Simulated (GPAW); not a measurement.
```json
{"subject": "AgBr: optical spectrum from first principles", "lattice_ang": [[0.0, 2.8702, 2.8702], [2.8702, 0.0, 2.8702], [2.8702, 2.8702, 0.0]], "atoms": [["Ag", 0.0, 0.0, 0.0], ["Br", 0.5, 0.5, 0.5]], "method": "DFT, PBE, plane-wave PAW (GPAW data sets), scalar-relativistic, RPA, optical limit (and 1 further level or step)", "program": "GPAW 26.7.0", "settings_of_one_run": "response mesh 10×10×10, line width 0.2 eV, local field cutoff 50 eV, cutoff 450 eV, RPA kernel", "cost": "2 runs, 19 s in all on 1 thread of Arm Neoverse V2, shared host (the runs of this entry)", "notes": "The database entry behind the starting cell differs from later determinations by our own check (about 0.6 % short of the room-temperature cell). In this version of GPAW the matrix elements of the optical limit are incomplete, which can lower ε − 1 by up to a tenth where first-row anions or d states rule, and shift it by more in d metals. Excitons and phonon-assisted transitions are missing; PBE gaps are as a rule too small, which pulls the onset down and ε∞ up. Distinct maxima of Im ε, read by a parabola through the highest points, lie at 4.41 eV (9.6) and 7.85 eV (3.9).", "results": {"electronic_dielectric_constant_eps_infinity_mean_over_x_y_and_z_by_symmetry_where_fewer_were_run_rpa": "5.71", "main_peak_of_im_epsilon_first_axis": "4.41 eV"}}
```

[Machine, clock and banner lines and Python warnings are left out of the logs.]

[Logs are printed without paths, hosts, clocks, repeated set-up lines and the standing remarks that a program may print on its own settings, such as how far it seeks lower states.]

[Hosts, paths, dates, database ids (printed as entryN), source tags and the programs' standing remarks are cut or masked in the printed files.]
